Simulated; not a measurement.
# Charge state −1 of V_Mg in MgF2 (P4_2/mnm), part 2 of 2

Aim: the structure, spin and electronic states of V_Mg in MgF2 (P4_2/mnm) with charge −1. The model is a cell of 72 host atoms with 1 Mg taken out.

Plane-wave PAW DFT, PBEsol; relaxation and single points of a defect supercell at fixed charge in a uniform background.

So far: Set-up; Relaxation, PBEsol.

### Step 2. Relaxation, PBEsol (continued)

Level of this step: plane-wave PAW DFT, PBEsol; relaxation of all atoms of a defect supercell at fixed charge in a uniform background; PAW set soft_1.

Step by step:

```
step  energy less that of the first step (eV)  largest force component (eV/Å)
   1                                   0.0000                          1.3766
   2                                  -0.7177                          0.9512
   3                                  -1.2719                          0.0578
   4                                  -1.2775                          0.0238
   5                                  -1.2780                          0.0145
```

The atoms that moved most (Å, from the sites as typed, ahead of the random displacement, the mean shift of all atoms taken out):

```
atom      dx      dy      dz  length
 F48   0.093  -0.060  -0.170   0.203
 F54   0.064  -0.088   0.170   0.202
 F28  -0.061   0.091  -0.168   0.201
 F34  -0.088   0.063   0.169   0.200
 F21  -0.042   0.058   0.018   0.074
 F39   0.058  -0.042   0.018   0.074
 F29  -0.059   0.041  -0.018   0.074
 F47   0.041  -0.058  -0.018   0.074
```

The largest force component ends at 0.0145 eV/Å, within the tolerance of 0.02 eV/Å. The energy fell by 1.28 eV, counted from the randomly displaced start.

The atoms nearest to the centre after the run:

```
atom  distance (Å)
 F70         2.040
 F15         2.042
 F28         2.197
 F34         2.198
 F48         2.204
 F54         2.205
Mg62         3.017
Mg56         3.019
```

### Step 3. Single point

The relaxed structure is kept and the sampling changed to a 2×2×2 shifted mesh. This run also reports how far each state near the gap is spread, and the spin density at the nuclei.

The sampling is now a 2×2×2 shifted mesh.

qm1_M1.point/input.yaml

```yaml
crystal:
  checkpoint: "../qm1_M1.relax.run"
  host: checkpoint
total_charge: -1
basis:
  ecutwfc: 420
  xc_grid: 2
hamiltonian:
  xc: pbesol
  pseudopotentials: { kind: paw, paw: { folder: soft_1 }, xc_functional: pbe }
kpoints:
  mp_grid: { grid: [2, 2, 2], shift: [0.5, 0.5, 0.5] }
magnetization:
  spin_polarized: true
  initial_magnetization: 1
  spin_locking: { lock_magnetization: hard }
scf:
  occupations: { method: fermi_dirac, width: 0.01 }
  max_iter: 80
output:
  forces: true
  eigenvalues: true
  charged_corrections:
    epsilon: [2.03, 2.03, 2.06]
    static_epsilon: [5.73, 5.73, 4.84]
    defect_position: [0.5, 0.5, 0.666667]
  eigenstates: { localisation: true }
  populations: true
  efg: {}
checkpoint:
  read: "../qm1_M1.relax.run"
  write: "../qm1_M1.point.run"
  compress: false
  write_wavefunctions: false
  write_every: 100000
```

Command:

```bash
$ dft run input.yaml --threads 4 --pin off --max-ram 15073MiB --backend cpu --events-out ev --progress --plain --runs-dir out
```

Numbers of over 12 decimals in the logs are rounded to 6 here.

Log:

```text
[...]
crystal.checkpoint: the structure is that of <dir>, a `relax` run, at its step 5: its result, under pbesol at a charge of -1 e; 71 atoms read, 0 with a starting moment; crystal.structure_sha256 for this input is
[...]
Crystal: 71 atoms, lattice volume = 791.292 Å³
Basis set: ecut = 420 eV, 15483 PW (Γ), exchange–correlation on 128×128×128 points (8 copies of the dense FFT grid, shifted against one another)
Bands: 355, of which v1, the nominal top of the filled ones, is band 284 counted from 1 (283 counted from 0)
Symmetry: 1 space group operations
[...]
k-points: 4 of 8 (time reversal used)
[...]
Stability of the state it starts from, as read at its close in the collinear treatment: not read negative (Ritz values of 1 − χ₀K, real part plus size of imaginary part, from 0.78 to 1.2, by its mixing steps under no symmetry); [...]
Starting moments: Σ|m| = 1 μB on 71 of 71 sites; this step starts from the density that it was given
[...]
iter 1 solved again at ethr=3.70e-6 eV; its pass at ethr=3.10e-3 eV (dr2=2.10e-2 eV) is discarded
SCF iter   1: F=—  HF=-82503.480142 eV  |F-HF|=—  |Δ(HF+E_count)|=         —  Δρ=3.27e-3 (↑1.11e-5 ↓3.27e-3)  dr2=2.08e-2  dr2_m=1.93e-2  M=1.000 μB ∫|m|=1.058 μB  β_m=0.30  ethr=3.70e-6  ⟨swp⟩=6.0  Hψ=18245  notcnv=0
[...]
spin=Collinear: Kerker preconditioning applied to the charge; magnetization (m = ρ↑ − ρ↓) channel mixes plain (no charge-response kernel on spin).
SCF iter   2: F=—  HF=-82503.480237 eV  |F-HF|=—  |Δ(HF+E_count)|=   9.51e-5  Δρ=2.47e-3 (↑1.17e-4 ↓2.47e-3)  dr2=1.25e-2  dr2_m=1.12e-2  M=1.000 μB ∫|m|=1.057 μB  β_m=0.61  ethr=3.67e-6  ⟨swp⟩=1.5  Hψ=3710  notcnv=0
[...]
SCF iter  35: F=-82503.481522 eV  HF=-82503.481522 eV  |F-HF|=1.54e-9  |Δ(HF+E_count)|=  3.35e-10  Δρ=3.65e-7 (↑1.23e-7 ↓3.65e-7)  dr2=2.34e-9  dr2_m=2.24e-10  M=1.000 μB ∫|m|=1.057 μB  ethr=1.09e-12  ⟨swp⟩=2.0  Hψ=5069  notcnv=0
SCF 1 converged in 35 iterations: F = -82503.481522 eV  dr2 = 2.34e-9
[...]
SCF converged after 35 iterations
[...]
Magnetization: 1.0000 μB (284.0000 up, 283.0000 down)
Absolute magnetization: 1.0574 μB (∫|ρ↑−ρ↓|, with the PAW one-centre terms)
[...]
Per-site moments (μB) at R_I (Å): [(-3.938219853864465e-5, 0.817197), (-3.2495346987890805e-6, 0.822098), (0.00847382, 0.817344), [... 68 left out ...]
Free energy (F): -82503.481522 eV
[...]
Internal energy: -82503.469244 eV  (E = F + TS)
E sigma→0 (E₀):  -82503.475383 eV
Entropy (-TS):   -0.012278 eV (-0.173 meV/atom)
Fermi energy:    2.179828 (↑ 5.705184, ↓ 2.179828) eV
[...]
--- Forces (eV/Å), atoms counted from 1 ---
  atom   1  Mg     0.00609982     0.00779616    -0.01651132
  atom   2  Mg    -0.00184634    -0.00406499    -0.00045126
  [... 10 atoms left out ...]
  atom  13  Mg     0.00252851     0.00481524     0.01502447
  [... 1 atom left out ...]
  atom  15  F      0.00630211     0.00294961     0.02564912
  [... 12 atoms left out ...]
  atom  28  F     -0.01524411    -0.02357350    -0.04070442
  [... 5 atoms left out ...]
  atom  34  F      0.01875425     0.01438873     0.04142156
  [... 13 atoms left out ...]
  atom  48  F     -0.02765842    -0.01364089    -0.03841850
  [... 5 atoms left out ...]
  atom  54  F      0.01024571     0.02066346     0.03803123
  [... 1 atom left out ...]
  atom  56  Mg    -0.01469820    -0.01765842    -0.02203561
  [... 4 atoms left out ...]
  atom  61  Mg    -0.00600948    -0.00212488    -0.01104216
  atom  62  Mg     0.01802923     0.01462183     0.01430152
  [... 7 atoms left out ...]
  atom  70  F      0.00061526    -0.00170439    -0.02034086
  [... 1 atom left out ...]
  max |Σ_I F_I| component: 1.07e-5 eV/Å
--- PAW observables at the nuclei: V_zz in 10²¹ V/m², potentials from the cell's mean, atoms counted from 1 ---
  [... 24 lines on atoms farther from the defect left out ...]
  atom  13  Mg V_zz =    -0.853856   η = 0.8242   by run symmetry: allowed
            electrostatic potential = -1099.861930 V   contact ρ = 7790.644257 e/Å³   contact ρ_s (e/Å³): all electrons -0.016161, valence -0.015976
  [... 2 lines on atoms farther from the defect left out ...]
  atom  15  F  V_zz =    +5.048565   η = 0.9173   by run symmetry: allowed
[...]
atom  28  F  V_zz =    -3.132393   η = 0.3928   by run symmetry: allowed
[...]
atom  34  F  V_zz =    -3.142470   η = 0.3815   by run symmetry: allowed
[...]
atom  48  F  V_zz =    -3.109460   η = 0.4015   by run symmetry: allowed
[...]
atom  54  F  V_zz =    -3.120891   η = 0.3918   by run symmetry: allowed
[...]
atom  56  Mg V_zz =    +0.577842   η = 0.1788   by run symmetry: allowed
[...]
atom  61  Mg V_zz =    -0.850979   η = 0.8282   by run symmetry: allowed
[...]
atom  62  Mg V_zz =    +0.578500   η = 0.1653   by run symmetry: allowed
[...]
atom  70  F  V_zz =    +5.138121   η = 0.9013   by run symmetry: allowed
[...]
F Makov-Payne    = n/a  (the rows are of the electrons' constant alone; dft place-levels tells what screens the charge)
[...]
--- Band table (eV; the first three rows and the last of 8) ---
[...]
[... further k-points left out ...]
--- Löwdin populations: 71 sites ---
  site symbol       q [e]    m [muB]
     0     Mg      8.3463    -0.0001
     1     Mg      8.3465    -0.0000
  [... 10 atoms left out ...]
    12     Mg      8.3445    -0.0008
  [... 1 atom left out ...]
    14      F      7.6607     0.1582
  [... 12 atoms left out ...]
    27      F      7.6845     0.1384
  [... 5 atoms left out ...]
    33      F      7.6840     0.1391
  [... 13 atoms left out ...]
    47      F      7.6844     0.1386
  [... 5 atoms left out ...]
    53      F      7.6839     0.1393
  [... 1 atom left out ...]
    55     Mg      8.3412    -0.0011
  [... 4 atoms left out ...]
    60     Mg      8.3445    -0.0008
    61     Mg      8.3412    -0.0011
  [... 7 atoms left out ...]
    69      F      7.6592     0.1600
  [... 1 atom left out ...]
  spilling = 0.004282 (of n_electrons = 567.000000)
```

Wall time 8.1 min (4 threads of Arm Neoverse V1, shared host); peak memory 5.3 GiB.

Under PBEsol at a 2×2×2 shifted mesh the largest force component on this structure is 0.04 eV/Å.

States next to the filling edge at the first k-point, on the run's own zero (eigenstates.tsv). The participation number counts the atoms that a state is spread over, of 71; bands count from 0.

```
spin  band  energy (eV)  occupation  participation  largest share on  share
down   277        1.983        1.00            6.7               F34   0.19
down   278        2.038        1.00            6.5               F48   0.20
down   279        2.059        1.00            8.6               F70   0.17
down   280        2.088        1.00            9.2               F54   0.15
down   281        2.112        1.00            7.4               F54   0.18
down   282        2.174        0.64            8.2               F15   0.16
down   283        2.191        0.24            8.9               F70   0.14
down   284        9.460        0.00           67.9               F11   0.02
down   285       10.637        0.00           55.0               F29   0.02
down   286       10.720        0.00           53.6                F3   0.03
down   287       10.816        0.00           52.8               F11   0.04
  up   278        1.795        1.00            9.6               F54   0.16
  up   279        1.883        1.00            9.8               F70   0.16
  up   280        1.896        1.00            9.7               F48   0.16
  up   281        1.909        1.00            8.7               F15   0.19
  up   282        1.914        1.00           12.8               F54   0.13
  up   283        1.947        1.00            6.6               F54   0.19
  up   284        9.454        0.00           68.0               F11   0.02
  up   285       10.628        0.00           55.0               F29   0.02
  up   286       10.714        0.00           53.6                F3   0.03
  up   287       10.809        0.00           52.9               F11   0.04
  up   288       11.705        0.00           59.5               F22   0.03
```

Löwdin populations of the atoms near the centre, and their excess over far atoms of the same element, which can also hold differences between inequivalent host sites (the log counts sites from 0):

```
atom  distance from the centre (Å)  electrons  excess
 F70                          2.04      7.659  -0.117
 F15                          2.04      7.661  -0.115
 F28                          2.20      7.685  -0.092
 F34                          2.20      7.684  -0.092
 F48                          2.20      7.684  -0.092
 F54                          2.21      7.684  -0.092
Mg62                          3.02      8.341  -0.005
Mg56                          3.02      8.341  -0.005
```

The largest moments in the atoms' spheres: F70 0.14, F15 0.14, F54 0.12, F34 0.12, F48 0.12, F28 0.12 μB.

Isotropic hyperfine couplings from the contact spin densities (Fermi contact term with core polarisation, no dipolar part), the largest:

```
atom  isotope  distance from the centre (Å)  contact spin density (e/Å³)  A (MHz)
 F54      19F                          2.21                       0.0333     20.7
 F34      19F                          2.20                       0.0333     20.7
 F28      19F                          2.20                       0.0330     20.6
 F48      19F                          2.20                       0.0329     20.5
 F70      19F                          2.04                       0.0227     14.1
 F15      19F                          2.04                       0.0224     14.0
 F68      19F                          4.59                     -0.00406     -2.5
 F17      19F                          4.59                     -0.00402     -2.5
 F59      19F                          3.68                     -0.00323     -2.0
  F9      19F                          3.67                     -0.00321     -2.0
```

From the caveats of place-levels on the PBEsol run of this state at a 2×2×2 shifted mesh, each cut to its opening words:

- charge −1 (1 μB): it parts from the run at its places by a charge that spreads by about 1.9 Å along one vector (1.6 Å or more is wide), by the spins about the atoms, where the [...]

### Step 4. Results

* charge: −1
* total moment: 1.00 μB, locked in the input
* energy gained in the first finished relaxation of this state as set up: 1.28 eV, from the randomly displaced start
* largest displacement from the ideal sites: 0.20 Å
* atoms nearest to the centre: F 2.04, F 2.04, F 2.20, F 2.20, F 2.20, F 2.21 Å
* correction by place-levels, image charge and alignment (PBEsol): 0.69 eV
* states at the filling edge: filled in part
* largest moment in an atom's sphere: 0.14 μB on F70; 1 other comes within a tenth of that

**Reading.** At charge −1 the cell relaxes by 1.28 eV from its start (a figure that depends in part on that start) in its first finished relaxation; after the last one (PBEsol) atoms stand up to 0.20 Å from the ideal sites. place-levels (PBEsol) holds charge −1 at 1 μB, and puts (0/−1) at 0.50 eV and (−1/−2) at 1.61 eV above the valence top, with a gap of 6.89 eV. The energy fell by 1.278 eV from the randomly displaced start; against the sites as typed, F48 ends farthest off, by 0.20 Å, once the mean shift is taken out. Against a neutral run at the same places, place-levels reads the difference in charge as wide (1.91 Å where it is widest against the cell, wide from 1.59 Å); the carrier so read can be that of either run. Under PBEsol at a 2×2×2 shifted mesh, some levels at the filling edge are filled in part, under a smearing of 0.01 eV. Keep in mind: PBEsol makes the gap too small and tends to spread out bound carriers.

[Logs are printed without paths, hosts, clocks, repeated set-up lines and the standing remarks that a program may print on its own settings, such as how far it seeks lower states.]

[Hosts, paths, dates, database ids (printed as entryN), source tags and the programs' standing remarks are cut or masked in the printed files.]

[A defect's name tells the site on which it was built; relaxed atoms can leave that site.]

[For some hosts the program warned that the k-mesh of the response run may be too coarse for force constants and the static dielectric constant; such warnings are not shown here.]
